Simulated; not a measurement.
## TePb (Fm-3m): energy less the reference against volume, fitted and tested on a withheld row

System: TePb (Fm-3m), 1 Te and 1 Pb in the cell. From the study “TePb (Fm-3m): zone-centre modes under pressure”.

Method: DFT PBE, scalar-relativistic, plane waves, PAW; PAW set soft_1. Settings shared by all rows: cutoff 420 eV. Spin-orbit coupling is left out, which can matter for the heavy elements here. Only the zone centre was solved, so an instability at another wavevector cannot show here.

Each row is one cell with its response, relaxed at fixed volume as far as symmetry leaves anything free; energies are extrapolated to zero smearing, and E0 is that at rest; imaginary frequencies occur in the series; shape and atoms are relaxed in each cell where symmetry leaves them free.

The table, with one value held back:

```csv
volume (Å³/atom),energy less the reference (meV/atom)
31.896,51.79
32.605,31.86
33.313,17.24
34.022,7.39
34.731,1.79
35.085,0.44
35.44,0.00
36.149,1.62
36.857,6.30
37.566,?
```

In doubt: the program warns that the response may not be converged on this k-mesh (in some of the runs), which bears on the force constants and all frequencies.

Q: Fit the rows given and predict the energy less the reference at volume = 37.566 Å³/atom.

**Law.** Energy against volume follows the Birch–Murnaghan form, which is a polynomial in the Eulerian strain: third order, a cubic in t = (V/35.085)^(−2/3) − 1. In symbols, E = c0 + c1 t + c2 t² + c3 t³, with energy less the reference in meV/atom.

**Fit.** Least squares on 9 rows gives c0 = 0.44224, c1 = 131.772, c2 = 9766.24 and c3 = 2454.67.

```csv
volume (Å³/atom),t,computed,fit,computed − fit
31.896,0.06559,51.79,51.793,-0.003
32.605,0.050086,31.86,31.850,0.010
33.313,0.035154,17.24,17.251,-0.011
34.022,0.020723,7.39,7.389,0.001
34.731,0.0067836,1.79,1.786,0.004
35.085,0,0.44,0.442,-0.002
35.44,-0.0066892,0.00,-0.003,0.003
36.149,-0.01972,1.62,1.623,-0.003
36.857,-0.032314,6.30,6.299,0.001
```

The slope vanishes at t = -0.006764, so the minimum lies at V = 35.085 × (1 + t)^(−3/2) = 35.44 Å³/atom. There B = V d²E/dV² = (4/9)(1 + t)² (d²E/dt²) / V = 38.5 GPa.

**Prediction.** At volume = 37.566 Å³/atom, t = -0.044529, so the law predicts 13.722 meV/atom. The computed value is 13.71 meV/atom, 0.012 below the prediction. The row lies beyond the fitted rows, so this is an extrapolation. The miss is 2.3 times the rms residual of the fit, 0.005.

Wall times in the study that this comes from, which may hold more runs than are used here (PBE, TePb, 2 atoms, cutoff 420 eV), all on 4 threads of Intel Xeon Platinum 8581C at 2.10GHz (Emerald Rapids), shared host:

| run | k-mesh | runs | wall time |
| --- | --- | --- | --- |
| cell relaxation | 8×8×8 | 1 | 2 s |
| cell relaxation | 16×16×16 | 1 | 3.7 s |
| DFPT phonons and Raman tensors | 16×16×16 | 1 | 5.9 min |
| SCF | 16×16×16 | 9 | 1.5 to 1.8 s each |
| DFPT phonons | 16×16×16 | 9 | 65 to 80 s each |

[Logs are printed without paths, hosts, clocks, repeated set-up lines and the standing remarks that a program may print on its own settings, such as how far it seeks lower states.]

[Hosts, paths, dates, database ids (printed as entryN), source tags and the programs' standing remarks are cut or masked in the printed files.]
